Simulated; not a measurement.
## TlBr (Pm-3m): the PBE gap against the k mesh of the density

How far can the k mesh of the density be lowered for the gap of TlBr (Pm-3m)?

Calculated with an electronic-structure code; DFT, PBE, plane waves, PAW; PAW set soft_1.

### Step 1. Set-up

The structure is cubic, space group Pm-3m (No. 221). The conventional cell has a = 3.980 Å, b = 3.980 Å, c = 3.980 Å, α = 90.00°, β = 90.00°, γ = 90.00°. Nearest to Tl lie 8 Br at 3.45 Å. Nearest to Br lie 8 Tl at 3.45 Å. Farther neighbours and most contacts between anions are not listed.

As a file:

```cif
data_structure
_symmetry_space_group_name_H-M 'Pm-3m'
_symmetry_Int_Tables_number 221
_cell_length_a 3.9800
_cell_length_b 3.9800
_cell_length_c 3.9800
_cell_angle_alpha 90.000
_cell_angle_beta 90.000
_cell_angle_gamma 90.000
_cell_volume 63.04
loop_
_atom_site_label
_atom_site_type_symbol
_atom_site_symmetry_multiplicity
_atom_site_Wyckoff_symbol
_atom_site_fract_x
_atom_site_fract_y
_atom_site_fract_z
_atom_site_occupancy
Tl1 Tl 1 a 0.00000 0.00000 0.00000 1
Br1 Br 1 b 0.50000 0.50000 0.50000 1
```

The cell and positions come from the Crystallography Open Database and are kept as given unless a step says otherwise. Spin-orbit coupling is left out unless a step names it.

### Step 2. k mesh of the density: 2×2×2

input.yaml reads:

```yaml
crystal:
  lattice:
    - [3.98, 0.0, 0.0]
    - [0.0, 3.98, 0.0]
    - [0.0, 0.0, 3.98]
  atoms:
    - { symbol: Tl, position: [0.0, 0.0, 0.0] }
    - { symbol: Br, position: [0.5, 0.5, 0.5] }
kpoints:
  mp_grid: { grid: [2, 2, 2] }
  band_path:
    path: [[0.0, 0.0, 0.0], [0.0, 0.5, 0.0], [0.5, 0.5, 0.0], [0.5, 0.5, 0.5]]
    npoints: 1
hamiltonian:
  xc: pbe
  pseudopotentials: { kind: paw, paw: { folder: soft_1 } }
scf:
  occupations: { method: fixed }
  n_extra_bands: 4
output:
  eigenvalues: true
```

On the command line:

```sh
dft run input.yaml --threads 24 --pin off --max-ram 82944MiB --backend cuda --events-out ev --progress --plain --runs-dir out --devices 1 --max-vram 78GiB
```

Numbers of over 12 decimals in the logs are rounded to 6 here.

Output:

```text
scf.n_extra_bands = 4 over 10 filled bands (N_el = 20.0): the run solves 14 bands
GPUs: using 1 of 1 available (devices: 1).
Engine: dft, aarch64-unknown-linux-gnu
Pseudopotentials: kind: paw
Pseudopotential: Tl, paw, valence charge 13, recommended cutoff 420 eV (normal), soft_1/Tl.paw
Pseudopotential: Br, paw, valence charge 7, recommended cutoff 420 eV (normal), soft_1/Br.paw
Functional definition: PBE
  parameter kappa = 0.804
  parameter beta = 0.066725
  exchange = pbe_x(kappa = kappa, mu = beta*pi^2/3)
  correlation = pbe_c(beta = beta)
device memory: the entry about to start is reckoned to put 1.7 GiB on a device that reports 182.5 GiB free (of which the cap on the GPU budget leaves the run 78.0 GiB)
GPU FFT provider: cuFFT
GPU libraries: cuBLAS 13.8.1, cuFFT 12.4.0, cuSOLVER 12.3.2
GPU matrix products: emulated (plane waves: as basis.precision tells), large ones in fixed point in workspaces of 1.00 GiB
Crystal: 2 atoms, lattice volume = 63.045 Å³
Basis set: ecut = 420 eV, 1237 PW (Γ)
Bands: 14, of which v1, the nominal top of the filled ones, is band 10 counted from 1 (9 counted from 0)
Symmetry: 48 space group operations
Space group: Pm-3m (ITA 221), of the structure as read, at distance tolerance 4.0e-5 Å
k-points: 4 of 8
Non-local potential: Tl, projectors of the file, l = 0: 2, l = 1: 2, l = 2: 2, l = 3: 1
Non-local potential: Br, projectors of the file, l = 0: 2, l = 1: 2, l = 2: 2
PAW form: soft (Blöchl's): semilocal exchange-correlation on the pseudo side does not see the compensation charge
PAW one-centre angular grid: Tl, 590 points (default); XC on 64 Gauss nodes
PAW one-centre angular grid: Br, 110 points (default); XC on 64 Gauss nodes
Initial density: superposition of atomic densities (chi_scale 0.1, normalization cell, long waves kept (reshape's long-wave potential 0.00 eV rms))
Initial wavefunctions: pseudopotential atomic-orbital guess
GPU buffer pool allocated for 19683 grid points (all kernels)
GPU transforms: local potential and band sums: pruned to the plane-wave sphere, on 27×27×27
Functional: x = pbe(κ = 0.804, μ = 0.219515), c = pbe(β = 0.066725)
SCF iter   1: F=—  HF=-14230.955581 eV  |F-HF|=—  |Δ(HF+E_count)|=         —  Δρ=2.67e-2  dr2=6.81e-1  ethr=3.10e-3  ⟨swp⟩=4.0  Hψ=252  notcnv=0  defer=6
preconditioner: auto → Resta (q_TF=auto, 2.253 Å⁻¹)  ε∞=3.4  [insulator: Δε(μ)=1.374 eV  Ē_g=13.494 eV  n_scr=18 (ndim 8)  ℏωp=20.9 eV  f_vac=0.000  ε∞_Penn≈3.4]
SCF iter   2: F=—  HF=-14230.713089 eV  |F-HF|=—  |Δ(HF+E_count)|=   2.42e-1  Δρ=1.01e-2  dr2=9.68e-2  ethr=3.10e-3  ⟨swp⟩=2.8  Hψ=131  notcnv=0  defer=5
SCF iter   3: F=—  HF=-14230.687074 eV  |F-HF|=—  |Δ(HF+E_count)|=   2.60e-2  Δρ=3.33e-3  dr2=6.66e-3  ethr=4.84e-4  ⟨swp⟩=2.5  Hψ=102  notcnv=0  defer=6
SCF iter   4: F=—  HF=-14230.688344 eV  |F-HF|=—  |Δ(HF+E_count)|=   1.27e-3  Δρ=4.31e-4  dr2=9.98e-5  ethr=3.33e-5  ⟨swp⟩=2.5  Hψ=120  notcnv=0  defer=6
SCF iter   5: F=—  HF=-14230.688580 eV  |F-HF|=—  |Δ(HF+E_count)|=   2.35e-4  Δρ=9.81e-5  dr2=7.67e-6  ethr=4.99e-7  ⟨swp⟩=2.2  Hψ=100  notcnv=0  defer=6
SCF iter   6: F=—  HF=-14230.688588 eV  |F-HF|=—  |Δ(HF+E_count)|=   8.85e-6  Δρ=1.38e-5  dr2=1.16e-7  ethr=3.84e-8  ⟨swp⟩=2.0  Hψ=96  notcnv=0  defer=6
SCF iter   7: F=-14230.688589 eV  HF=-14230.688589 eV  |F-HF|=3.34e-9  |Δ(HF+E_count)|=   2.24e-7  Δρ=2.54e-6  dr2=2.95e-9  ethr=5.00e-10  ⟨swp⟩=5.8  Hψ=255  notcnv=0
SCF 1 converged in 7 iterations: F = -14230.688589 eV  dr2 = 2.95e-9
[...]
device memory: the entry about to start is reckoned to put 1.0 GiB on a device that reports 181.8 GiB free (of which the cap on the GPU budget leaves the run 78.0 GiB)
NSCF: frozen V_eff on 4 k-points
SCF converged after 7 iterations
Free energy (F): -14230.688589 eV
Harris-Foulkes:  -14230.688589 eV  (|F-HF|=3.34e-9)
Internal energy: -14230.688589 eV  (E = F + TS)
E sigma→0 (E₀):  -14230.688589 eV
Fermi energy:    5.414902 eV
--- Per-component energies (eV) ---
  E_band       = -37.912807
  E_kinetic    = 398.911525
  E_local      = -1137.250501  (includes V_loc(G=0)·N_el)
  E_nonlocal   = 367.597721
  E_hartree    = 404.568416
  E_xc         = -384.968963
  E_vxc        = -234.245221  (∫ρ·V_xc dr)
  E_paw        = -12496.596113  (= ΣΔE_a)
  E_vpaw       = -242.063429  (= ΣTr[D̂ρ^β])
  E_aug_tail   = -0.000044  (compensation charges beyond the density's cutoff)
  E_ewald      = -1382.950630
  E_smearing   = -0.000000  (= −TS)
  E_closure    = -0.000000  (closes the sum)
  Σ components = -14230.688589   (vs F -14230.688589, Δ=0.00e0)
--- Band table (eV) ---
  k-point 0: bands = [... 6 lower, 0.5811, 4.1748, 4.1748, 4.1748, 12.3542, 12.3542, 12.4925, 12.4925]
  k-point 1: bands = [... 6 lower, -0.2711, 4.7011, 4.7011, 5.4149, 7.1433, 11.0092, 11.0092, 13.3802]
  k-point 2: bands = [... 6 lower, 1.4424, 2.4968, 2.4968, 4.7906, 10.1923, 10.1923, 12.5903, 13.0617]
  k-point 3: bands = [... 6 lower, 2.4223, 3.5545, 3.5545, 3.5545, 7.3944, 7.3944, 7.3944, 18.2210]
```

It took 1.3 s on 1 × NVIDIA GB200 (shared by 2 runs) with 24 threads of Arm Neoverse V2, shared host; peak memory 1 GiB.

In the SCF lines HF is the Harris–Foulkes energy and dr2 the Hartree energy of the density residual, in eV; the loop may stop once dr2 is under the threshold and the program's other checks hold. Hψ counts applications of the Hamiltonian.

Numbers from this step:

```
gap                  : 1.728 eV
valence top at       : X
conduction bottom at : X
least direct gap     : 1.728 eV
```

The gap is direct, at (0.000, 0.500, 0.000).

### Step 3. k mesh of the density: 4×4×4

Changes to input.yaml since step 2:

```diff
@@ -9,3 +9,3 @@
 kpoints:
-  mp_grid: { grid: [2, 2, 2] }
+  mp_grid: { grid: [4, 4, 4] }
   band_path:
```

Output:

```text
[...]
GPUs: using 1 of 1 available (devices: 1).
[...]
GPU FFT provider: cuFFT
GPU libraries: cuBLAS 13.8.1, cuFFT 12.4.0, cuSOLVER 12.3.2
[...]
Crystal: 2 atoms, lattice volume = 63.045 Å³
Basis set: ecut = 420 eV, 1237 PW (Γ)
Bands: 14, of which v1, the nominal top of the filled ones, is band 10 counted from 1 (9 counted from 0)
[... 1 set-up line as in the run before ...]
[...]
E sigma→0 (E₀):  -14231.168012 eV
Fermi energy:    5.256803 eV
[...]
--- Band table (eV; the first three rows and the last of 10) ---
  k-point 0: bands = [... 6 lower, 0.5985, 3.9569, 3.9569, 3.9569, 12.2652, 12.2652, 12.4815, 12.4815]
  k-point 1: bands = [... 6 lower, 0.1454, 4.1931, 4.1931, 4.3374, 9.3343, 11.7400, 11.7400, 12.6412]
  k-point 2: bands = [... 6 lower, -0.2869, 4.4580, 4.4580, 5.2568, 7.1120, 11.0190, 11.0190, 13.2640]
  k-point 9: bands = [... 6 lower, 2.4911, 3.3394, 3.3394, 3.3394, 7.3945, 7.3945, 7.3945, 18.0671]
[key lines of the parts left out:]
SCF converged after 7 iterations
Free energy (F): -14231.168012 eV
```

It took 1.6 s on 1 × NVIDIA GB200 (shared by 2 runs) with 24 threads; peak memory 1 GiB.

Numbers from this step:

```yaml
gap: 1.855 eV
valence_top_at: X
conduction_bottom_at: X
least_direct_gap: 1.855 eV
```

The gap is 1.855 eV, +0.127 eV from the run before at this level.

### Step 4. k mesh of the density: 6×6×6 (the default)

input.yaml, the sections that differ from step 3:

```yaml
kpoints:
  mp_grid: { grid: [6, 6, 6] }
  band_path:
    path:
      - [[0.0, 0.0, 0.0], [0.0, 0.5, 0.0], [0.5, 0.5, 0.0], [0.0, 0.0, 0.0], [0.5, 0.5, 0.5], [0.0, 0.5, 0.0]]
      - [[0.5, 0.5, 0.5], [0.5, 0.5, 0.0]]
    npoints: 10
scf:
  occupations: { method: fermi_dirac, width: 0.02 }
  n_extra_bands: 4
# crystal, hamiltonian, output: as in step 3
```

Output:

```text
[...]
GPUs: using 1 of 1 available (devices: 1).
[...]
GPU FFT provider: cuFFT
GPU libraries: cuBLAS 13.8.1, cuFFT 12.4.0, cuSOLVER 12.3.2
[...]
Crystal: 2 atoms, lattice volume = 63.045 Å³
Basis set: ecut = 420 eV, 1237 PW (Γ)
Bands: 14, of which v1, the nominal top of the filled ones, is band 10 counted from 1 (9 counted from 0)
[... 1 set-up line as in the run before ...]
[...]
E sigma→0 (E₀):  -14231.179443 eV
Fermi energy:    6.179902 eV
[...]
--- Band table (eV; the first three rows and the last of 20) ---
  k-point 0: bands = [... 6 lower, 0.6001, 3.9456, 3.9456, 3.9456, 12.2608, 12.2608, 12.4815, 12.4815]
  k-point 1: bands = [... 6 lower, 0.3705, 4.0603, 4.0603, 4.1041, 10.4581, 12.1086, 12.1086, 12.4324]
  k-point 2: bands = [... 6 lower, -0.0738, 4.3091, 4.3091, 4.6573, 8.2976, 11.3778, 11.3778, 12.8938]
  k-point 19: bands = [... 6 lower, 2.4955, 3.3283, 3.3283, 3.3283, 7.3948, 7.3948, 7.3948, 18.0597]
[key lines of the parts left out:]
SCF converged after 7 iterations
Free energy (F): -14231.179443 eV
```

Elapsed: 1.8 s, on 1 × NVIDIA GB200 (shared by 2 runs) with 24 threads; peak memory 1 GiB; 1.8 s of CPU time.

Numbers from this step:

```
gap                  : 1.862 eV
valence top at       : X
conduction bottom at : X
least direct gap     : 1.862 eV
```

The gap is 1.862 eV, +0.006 eV from the run before at this level.

### Step 5. k mesh of the density: 8×8×8

input.yaml, the sections that differ from step 4:

```yaml
kpoints:
  mp_grid: { grid: [8, 8, 8] }
  band_path:
    path: [[0.0, 0.0, 0.0], [0.0, 0.5, 0.0], [0.5, 0.5, 0.0], [0.5, 0.5, 0.5]]
    npoints: 1
scf:
  occupations: { method: fixed }
  n_extra_bands: 4
# crystal, hamiltonian, output: as in step 4
```

Output:

```text
[...]
GPUs: using 1 of 1 available (devices: 1).
[...]
GPU FFT provider: cuFFT
GPU libraries: cuBLAS 13.8.1, cuFFT 12.4.0, cuSOLVER 12.3.2
[...]
Crystal: 2 atoms, lattice volume = 63.045 Å³
Basis set: ecut = 420 eV, 1237 PW (Γ)
Bands: 14, of which v1, the nominal top of the filled ones, is band 10 counted from 1 (9 counted from 0)
[... 1 set-up line as in the run before ...]
[...]
E sigma→0 (E₀):  -14231.179990 eV
Fermi energy:    5.248519 eV
[...]
--- Band table (eV; the first three rows and the last of 35) ---
  k-point 0: bands = [... 6 lower, 0.6002, 3.9448, 3.9448, 3.9448, 12.2605, 12.2605, 12.4814, 12.4814]
  k-point 1: bands = [... 6 lower, 0.4652, 4.0113, 4.0113, 4.0307, 11.0145, 12.2626, 12.2626, 12.3577]
  k-point 2: bands = [... 6 lower, 0.1456, 4.1803, 4.1803, 4.3281, 9.3322, 11.7403, 11.7403, 12.6363]
  k-point 34: bands = [... 6 lower, 2.4958, 3.3275, 3.3275, 3.3275, 7.3948, 7.3948, 7.3948, 18.0591]
[key lines of the parts left out:]
SCF converged after 7 iterations
Free energy (F): -14231.179990 eV
```

Wall time 1.6 s (1 × NVIDIA GB200 (shared by 2 runs) with 24 threads); peak memory 0.99 GiB; 1.7 s of CPU time.

Numbers from this step:

| Quantity | Value |
| --- | --- |
| gap | 1.862 eV |
| valence top at | X |
| conduction bottom at | X |
| least direct gap | 1.862 eV |

The gap is 1.862 eV, as in the run before at this level.

### Step 6. The series

Differences are against the last row; a negative gap means that bands overlap, and a run with a band path holds that path's time. Times are wall times on 1 × NVIDIA GB200 (shared by 2 runs) with 24 threads of Arm Neoverse V2, shared host, good to a factor of about two.

| k mesh of the density | gap (eV) | direct gap (eV) | gap error (eV) | energy error (meV/atom) | irreducible k | time |
| --- | --- | --- | --- | --- | --- | --- |
| 2×2×2 | 1.728 | 1.728 | −0.134 | +245.7 | 4 | 1.3 s |
| 4×4×4 | 1.855 | 1.855 | −0.007 | +6.0 | 10 | 1.6 s |
| 6×6×6 | 1.862 | 1.862 | −0.0004 | +0.3 | 20 | 1.8 s |
| 8×8×8 | 1.862 | 1.862 | +0.000 | +0.0 | 35 | 1.6 s |

### Step 7. Summary of results

```
2×2×2 : 1.728 eV
4×4×4 : 1.855 eV
6×6×6 : 1.862 eV
8×8×8 : 1.862 eV
```

In words: The gap holds to 0.02 eV from 4×4×4 on. At 2×2×2 the gap is off by −0.134 eV and the energy by +246 meV/atom. The gap is read over the mesh and added points near the edges, so meshes differ mainly through the density and, for a hybrid, the exchange operator.

[Paths, hosts, dates, memory and timing lines, banners, echoed tables and standing remarks are left out of the program output.]

[Logs are printed without paths, hosts, clocks, repeated set-up lines and the standing remarks that a program may print on its own settings, such as how far it seeks lower states.]

[Runs of the session that timed out or met a known fault of the program may be left out.]

[Cells called generated may have been cut or substituted from an entry of the Crystallography Open Database or the Materials Project.]

[Hosts, paths, dates, database ids (printed as entryN), source tags and the programs' standing remarks are cut or masked in the printed files.]
